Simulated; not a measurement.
**Optical spectrum of V, level by level**

How far do the settings move the optical read-outs of V?

Calculated with an electronic-structure code; DFT, PBE, plane-wave PAW, default files, scalar-relativistic, independent-particle optical response without local fields.

This is a report of a sequence of runs, with most program output left out.

**1. Starting point**

Symmetry: Im-3m, No. 229, cubic system. Conventional cell: a = 3.029 Å, b = 3.029 Å, c = 3.029 Å, α = 90.00°, β = 90.00°, γ = 90.00°. Nearest to V lie 8 V at 2.62 Å.

**2. Spectrum**

With the density converged, the vertical transitions are summed over the zone.

input.yaml

```yaml
crystal:
  lattice:
    - [-1.51435, 1.51435, 1.51435]
    - [1.51435, -1.51435, 1.51435]
    - [1.51435, 1.51435, -1.51435]
  atoms:
    - { symbol: V, position: [0.0, 0.0, 0.0] }
kpoints:
  mp_grid: { grid: [14, 14, 14] }
scf:
  occupations: { method: fermi_dirac, width: 0.05 }
hamiltonian:
  xc: pbe
  pseudopotentials: { kind: paw }
output:
  optics:
    e_range: [0, 20]
    de: 0.05
    sigma: 0.1
    drude_damping: 0.03
    nscf_kmesh: { grid: [16, 16, 16] }
    bands: { spectra_wanted_up_to: 20 }
```

Launch:

```console
$ dft run input.yaml --threads 4 --pin off --max-ram 8192MiB --backend cpu --events-out ev --progress --plain --runs-dir out
```

The job ended after 4.2 s (4 threads of Intel Xeon Platinum 8488C (Sapphire Rapids), shared host; peak memory 0.85 GiB).

This run has no spin polarisation, although V can carry a moment.

This step gave:

```
main peak of the optical conductivity above 1 eV, first axis : 3.242 eV
Drude plasma energy, first axis                              : 7.763 eV
bands summed                                                 : 18
spectra valid up to                                          : 29.36 eV
program's estimate of the k-sum error in Im epsilon          : 0.37 %
electrons in the f-sum                                       : 7.740
```

The Im ε, any direction has structure finer than the step of the table below, so its rows give means over 1 eV, whole bins alone (the curve runs from 0.3 to 20 eV). Peaks (eV: height): 2.0: 27.2, 3.2: 38.6, 6.4: 8.61.

Table of Im ε, any direction by photon energy; means over each step:

```csv
photon energy (eV),"Im ε, any direction"
1,14.1
2,22.9
3,31.6
4,17.3
5,4.95
6,3.97
7,4.03
8,1.63
9,0.695
10,1.51
11,1.68
12,2.41
13,2.11
14,1.65
15,1.42
16,1.43
17,1.46
18,0.801
19,0.687
```

**3. Functional LDA**

The cell stays as it is, so only the potential changes with the functional.

This step: DFT, LDA, plane-wave PAW, default files, scalar-relativistic, independent-particle optical response without local fields.

Changes to input.yaml since step 2:

```diff
@@ -12,3 +12,3 @@
 hamiltonian:
-  xc: pbe
+  xc: lda
   pseudopotentials: { kind: paw }
```

Wall time 3.9 s (4 threads); peak memory 0.84 GiB.

This step gave:

| Item | Value |
| --- | --- |
| main peak of the optical conductivity above 1 eV, first axis | 3.193 eV |
| Drude plasma energy, first axis | 7.847 eV |
| spectra valid up to | 29.32 eV |
| electrons in the f-sum | 7.724 |

The Im ε has structure finer than the step of the table below, so its rows give means over 1 eV, whole bins alone (the curve runs from 0.3 to 20 eV). Peaks (eV: height): base run 2.0: 27.2, 3.2: 38.6, 6.4: 8.61; functional LDA 2.0: 28.1, 3.1: 39.3, 6.3: 8.48.

The runs together. The Im ε by photon energy; means over each step:

```csv
photon energy (eV),base run,functional LDA
1,14.1,15.0
2,22.9,23.7
3,31.6,32.1
4,17.3,16.7
5,4.95,4.86
6,3.97,4.27
7,4.03,3.64
8,1.63,1.56
9,0.695,0.686
10,1.51,1.44
11,1.68,1.65
12,2.41,2.38
13,2.11,2.05
14,1.65,1.59
15,1.42,1.36
16,1.43,1.35
17,1.46,1.48
18,0.801,0.831
19,0.687,0.714
```

The conductivity's main peak above 1 eV goes from 3.24 to 3.19 eV and the Drude plasma energy along the first axis goes from 7.76 to 7.85 eV, at about the same cost.

**4. Functional r2SCAN**

Against step 2, at the same geometry, the functional and the cutoff change.

One rung up from the GGA: a meta-GGA.

This step: DFT, r2SCAN, plane-wave PAW, default files, scalar-relativistic, independent-particle optical response without local fields.

Changes to input.yaml since step 3:

```diff
@@ -12,3 +12,3 @@
 hamiltonian:
-  xc: lda
+  xc: r2scan
   pseudopotentials: { kind: paw }
```

Total energies of two functionals don't compare. The cutoff isn't typed and follows the default for these files.

The job ended after 5.3 s (4 threads; peak memory 0.89 GiB).

Read-outs, printed or worked out from the files:

| Quantity | Value |
| --- | --- |
| main peak of the optical conductivity above 1 eV, first axis | 3.512 eV |
| Drude plasma energy, first axis | 7.767 eV |
| spectra valid up to | 30.79 eV |
| program's estimate of the k-sum error in Im epsilon | 0.4 % |
| electrons in the f-sum | 8.119 |

The Im ε has structure finer than the step of the table below, so its rows give means over 1 eV, whole bins alone (the curve runs from 0.3 to 20 eV). Peaks (eV: height): base run 2.0: 27.2, 3.2: 38.6, 6.4: 8.61; functional r2SCAN 2.2: 24.3, 3.5: 35.5, 6.8: 8.99.

The runs together. Table of Im ε by photon energy; means over each step:

```csv
photon energy (eV),base run,functional r2SCAN
1,14.1,11.8
2,22.9,19.5
3,31.6,26.7
4,17.3,22.6
5,4.95,6.21
6,3.97,2.85
7,4.03,5.26
8,1.63,2.32
9,0.695,1.02
10,1.51,0.817
11,1.68,2.02
12,2.41,1.83
13,2.11,2.38
14,1.65,1.98
15,1.42,1.60
16,1.43,1.45
17,1.46,1.61
18,0.801,1.12
19,0.687,0.706
```

The conductivity's main peak above 1 eV goes from 3.24 to 3.51 eV and the Drude plasma energy along the first axis hardly moves (7.763 to 7.767 eV), at about the same cost.

**5. The ladder**

Times are for 4 threads of Intel Xeon Platinum 8488C (Sapphire Rapids), shared host. The series side by side:

```csv
no.,run,"main peak of the optical conductivity above 1 eV, first axis (eV)","Drude plasma energy, first axis (eV)",time,memory (GiB)
1,spectrum,3.242,7.763,4.2 s,0.85
2,functional LDA,3.193,7.847,3.9 s,0.84
3,functional r2SCAN,3.512,7.767,5.3 s,0.89
```

**6. What came out**

* main peak of the optical conductivity above 1 eV, first axis: 3.24 eV
* Drude plasma energy, first axis: 7.76 eV

**Reading.** The Drude plasma energy along the first axis moves most in “functional LDA” (+1 %). It changes by under 1 % in “functional r2SCAN”. Along x the bare Drude plasma energy is 7.8 eV; Re ε first rises through zero at 1.45 eV, far lower, because interband transitions screen the carriers. Im ε is 15 there, so the loss peak at that energy is weak. In the base run ε includes the program's bounded estimate of what the bands above those summed add. The carriers' damping of 0.03 eV is typed, not computed; at 0.8 eV the carriers give 26 % of Im ε along the first axis; the rest comes from the sum over bands, which at low energy also holds close bands and the noise of the mesh. The run has no spin polarisation; magnetic order or correlation, untested here, could change the spectrum. The Fermi-Dirac width of 0.05 eV acts as an electron temperature of 580 K in the carriers' term.

[Logs are printed without paths, hosts, clocks, repeated set-up lines and the standing remarks that a program may print on its own settings, such as how far it seeks lower states.]

[Hosts, paths, dates, database ids (printed as entryN), source tags and the programs' standing remarks are cut or masked in the printed files.]
